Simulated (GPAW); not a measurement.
# Near-edge structure at the N K edge of HfBrN (R-3m), part 2 of 2

What does one-electron theory with a core hole give for the N K edge of HfBrN (R-3m)?

GPAW 26.7.0; X-ray absorption from dipole matrix elements to empty bands, plane-wave PAW LDA.

So far. Step 5 (Spectrum with FCH, N atom 5): The hole costs E(hole) − E(ground) = 394.15 eV, and the lowest empty level of the hole cell on the spectrum's mesh lies at 6.83 eV, which puts the zero at 400.98 eV. One term is added: -7.76 eV, since the hole is spin-paired here and a spin-polarised one costs that much less in the free atom (computed apart). The photon energy is then 393.22 eV.

### Step 7. Reference energy of the cell

The cell and mesh change for the next run, so it gets a reference energy of its own.

scf.py

```python
import numpy as np
from ase import Atoms
from ase.parallel import parprint, paropen
from gpaw import GPAW, PW, FermiDirac, Mixer, MixerDif, setup_paths
from gpaw.test import gen
setup_paths.insert(0, '.')
gen('N', name='nch1s', xcname='LDA', corehole=(1, 0, 0), write_xml=True)
from gpaw.mpi import world
world.barrier()

atoms = Atoms('Hf2Br2N2',
    cell=[[1.80225504, 3.1215973, 0],
     [-1.80225504, 3.1215973, 0],
     [0, -2.08106487, 10.06582497]],
    scaled_positions=[[0.79076912, 0.79076912, 0.37230736],
     [0.20923088, 0.20923088, 0.62769264],
     [0.60799852, 0.60799852, 0.82399556],
     [0.39200148, 0.39200148, 0.17600444],
     [0.86176824, 0.86176824, 0.58530472],
     [0.13823176, 0.13823176, 0.41469528]],
    pbc=True)
atoms.calc = calc = GPAW(legacy_gpaw=True, mode=PW(500, force_complex_dtype=True), xc='LDA', setups={4: 'nch1s'},
    kpts={'size': (4, 4, 4), 'gamma': True}, occupations=FermiDirac(0.02),
    charge=0, mixer=Mixer(0.1, 5, 50), maxiter=150,
    convergence={'density': 0.0001, 'eigenstates': 1e-6}, txt='scf.txt')
energy = atoms.get_potential_energy() + calc.get_reference_energy()
ef = calc.get_fermi_level()
out = dict(energy=energy, fermi=ef, forces=atoms.get_forces().tolist())
parprint(f'all-electron energy {energy:.4f} eV, Fermi level {ef:.4f} eV')
ev = np.array([[calc.get_eigenvalues(k, s) for k in range(len(calc.get_ibz_k_points()))] for s in range(calc.get_number_of_spins())])
out['homo'], out['lumo'], out['counts'] = ev[ev < ef].max(), ev[ev > ef].min(), sorted(set((ev < ef).sum((0, 2)).tolist()))
out['filled'] = (ev[:, 0] < ef).sum(1).tolist()
import json
with paropen('out.json', 'w') as f:
    json.dump(out, f)
```

On the command line:

```console
OMP_NUM_THREADS=1 mpirun -n 4 gpaw python scf.py
```

Elapsed: 16 s, on 4 MPI ranks of Arm Neoverse V1, shared host; peak memory 0.22 GiB; 64 s of CPU time.

### Step 8. Spectrum with FCH, N atom 5

A smaller cell brings the holes closer; here they are 3.6 Å apart.

Changed against the first core-hole run: supercell atoms from 24 to 6; the field's mesh follows (2×2×2 to 4×4×4).

xas.py

```python
import numpy as np
from ase import Atoms
from ase.parallel import parprint, paropen
from gpaw import GPAW, PW, FermiDirac, Mixer, MixerDif, setup_paths
from gpaw.test import gen
setup_paths.insert(0, '.')
gen('N', name='fch1s', xcname='LDA', corehole=(1, 0, 1), write_xml=True)
from gpaw.mpi import world
world.barrier()

atoms = Atoms('Hf2Br2N2',
    cell=[[1.80225504, 3.1215973, 0],
     [-1.80225504, 3.1215973, 0],
     [0, -2.08106487, 10.06582497]],
    scaled_positions=[[0.79076912, 0.79076912, 0.37230736],
     [0.20923088, 0.20923088, 0.62769264],
     [0.60799852, 0.60799852, 0.82399556],
     [0.39200148, 0.39200148, 0.17600444],
     [0.86176824, 0.86176824, 0.58530472],
     [0.13823176, 0.13823176, 0.41469528]],
    pbc=True)
atoms.calc = calc = GPAW(legacy_gpaw=True, mode=PW(500, force_complex_dtype=True), xc='LDA', setups={4: 'fch1s'},
    kpts={'size': (4, 4, 4), 'gamma': True}, occupations=FermiDirac(0.02),
    charge=0, mixer=Mixer(0.1, 5, 50), maxiter=150,
    convergence={'density': 0.0001, 'eigenstates': 1e-6}, txt='scf.txt')
energy = atoms.get_potential_energy() + calc.get_reference_energy()
ef = calc.get_fermi_level()
out = dict(energy=energy, fermi=ef, forces=atoms.get_forces().tolist())
parprint(f'all-electron energy {energy:.4f} eV, Fermi level {ef:.4f} eV')
ev = np.array([[calc.get_eigenvalues(k, s) for k in range(len(calc.get_ibz_k_points()))] for s in range(calc.get_number_of_spins())])
out['homo'], out['lumo'], out['counts'] = ev[ev < ef].max(), ev[ev > ef].min(), sorted(set((ev < ef).sum((0, 2)).tolist()))
out['filled'] = (ev[:, 0] < ef).sum(1).tolist()

from ase.units import Ha
from gpaw.xas import dipole_matrix_elements
nb = int(calc.get_number_of_electrons() / 2) + 80
top, nb = nb, nb + 8 + nb // 12
nscf = calc.fixed_density(kpts={'size': (5, 5, 5), 'gamma': True}, nbands=nb,
    convergence={'bands': top, 'eigenstates': 5e-3}, maxiter=60, txt='nscf.txt')
cell = atoms.cell.array
ops = [cell.T @ U.T @ np.linalg.inv(cell.T) for U in nscf.wfs.kd.symmetry.op_scc]
filled = [24]  # bands filled in the ground state, by spin
E = np.arange(-6, 34, 0.1)
fwhm = np.interp(E, [4, 25], [0.9, 3.5])
Y, X, zero, highest = 0, 0, 1e9, 1e9
for spin in range(nscf.get_number_of_spins()):
    wfs = nscf.wfs
    mine = wfs.bd.get_slice()  # this rank's bands
    A = dipole_matrix_elements(wfs.setups[4])
    eps = np.zeros((wfs.kd.nibzkpts, nb))
    d = np.zeros((3, A.shape[1], wfs.kd.nibzkpts, nb), complex)
    for kpt in wfs.kpt_u:
        if kpt.s == spin and 4 in kpt.P_ani:
            eps[kpt.k, mine] = kpt.eps_n * Ha
            d[:, :, kpt.k, mine] = (kpt.weight * wfs.nspins / 2) ** 0.5 * np.inner(A, kpt.P_ani[4])
    world.sum(eps)
    world.sum(d)
    T = np.einsum('amkn,bmkn->abkn', d, d.conj()).real
    T = sum(np.einsum('ai,ijkn,bj->abkn', R, T, R) for R in ops) / len(ops)
    empty = np.ones_like(eps, bool) & (np.arange(nb) >= filled[spin])
    zero, highest = min(zero, eps[empty].min()), min(highest, eps[:, top - 1].min())
    lines = [(eps, T, empty)] if spin == 0 else lines + [(eps, T, empty)]
for eps, T, empty in lines:
    f = np.einsum('aakn->akn', T).reshape(3, -1)
    x = eps.ravel() - zero
    w = np.interp(x, E, fwhm) / 2.35482
    g = np.exp(-0.5 * ((E[:, None] - x) / w) ** 2) / (w * (2 * np.pi) ** 0.5)
    Y = Y + (f * empty.ravel()) @ g.T
    X = X + (f * ~empty.ravel()) @ g.T
out.update(E=E.round(2).tolist(), xas=Y.tolist(), xes=X.tolist(), zero=zero, valid=highest - zero, nk=len(eps), nb=nb)
for i in range(0, len(E), 10):
    parprint(f'{E[i]:7.2f}', *(f'{v:10.3e}' for v in Y[:, i]))
import json
with paropen('out.json', 'w') as f:
    json.dump(out, f)
```

On the command line:

```console
OMP_NUM_THREADS=1 mpirun -n 4 gpaw python xas.py
```

It took 57 s on 4 MPI ranks; peak memory 0.34 GiB; 3.8 min of CPU time.

These settings depart from the first run's and aren't meant as converged.

Against the first run the r.m.s. difference is 19 %. The highest intensity below 16 eV goes from 4.4 eV (3.01) to 4.2 eV (2.58).

```csv
E (eV),first run,this run
-2.0,0.00,0.00
-0.5,0.03,0.07
1.0,0.74,1.23
2.5,1.02,0.88
4.0,2.42,2.53
5.5,1.43,1.56
7.0,0.90,0.74
8.5,0.74,0.73
10.0,0.90,0.80
11.5,0.96,1.13
13.0,1.19,1.16
14.5,0.97,0.99
16.0,0.69,0.68
17.5,0.53,0.54
19.0,0.56,0.54
20.5,0.66,0.64
22.0,0.70,0.71
23.5,0.61,0.61
25.0,0.54,0.51
26.5,0.53,0.50
28.0,0.50,0.51
29.5,0.48,0.50
31.0,0.50,0.50
```

### Step 9. Outcome

* absorber and edge: N K, atom 5 of the ground-state input (counted from 1)
* surroundings: 3 Hf at 2.12 Å and 1 Hf at 2.14 Å (distorted tetrahedral, site symmetry 3m)
* highest intensity below 16 eV: 4.4 eV above the zero, height 3.01
* photon energy of the zero, with the added terms: 393.2 eV (raw 401.0 eV; LDA puts this hole about 4 eV below PBE, itself good to a few eV)

**Reading.** The N K edge of atom 5, with 3 Hf at 2.12 Å and 1 Hf at 2.14 Å (distorted tetrahedral, site symmetry 3m), has its highest intensity of the first 16 eV at 4.4 eV above the zero, near 398 eV in photon energy (LDA puts this hole about 4 eV below PBE, itself good to a few eV), 3.0 times the mean level of the first 20 eV (Gaussian full width 0.9 eV up to 4 eV, rising linearly to 3.5 eV at 25 eV). The neutral-cell energy lies +0.5 eV from the charged-cell zero, a gap made of the charged-cell error and of where the added electron settles. A cell with holes 3.6 Å apart changes the curve by 19 % r.m.s. (16 % after the best shift). At the N K edge of atom 5 polarisation matters most near 5.8 eV, where the curves differ by 0.7 on this scale. The mesh is coarse (0.36 Å⁻¹ between points), so small maxima may be mesh ripples. The structure is a computed Materials Project entry and may be a hypothetical form.

[Logs are printed without paths, hosts, clocks, repeated set-up lines and the standing remarks that a program may print on its own settings, such as how far it seeks lower states.]

[Hosts, paths, dates, database ids (printed as entryN), source tags and the programs' standing remarks are cut or masked in the printed files.]

[Lists of maxima count a maximum above −3 eV only where it reaches 4 % of the highest in the window and stands out from its surroundings by 2 % of it (1.5 % where it reaches 55 %); shoulders and weaker maxima are passed over, and of the rest the first, up to two pre-edge ones and the few strongest are named.]
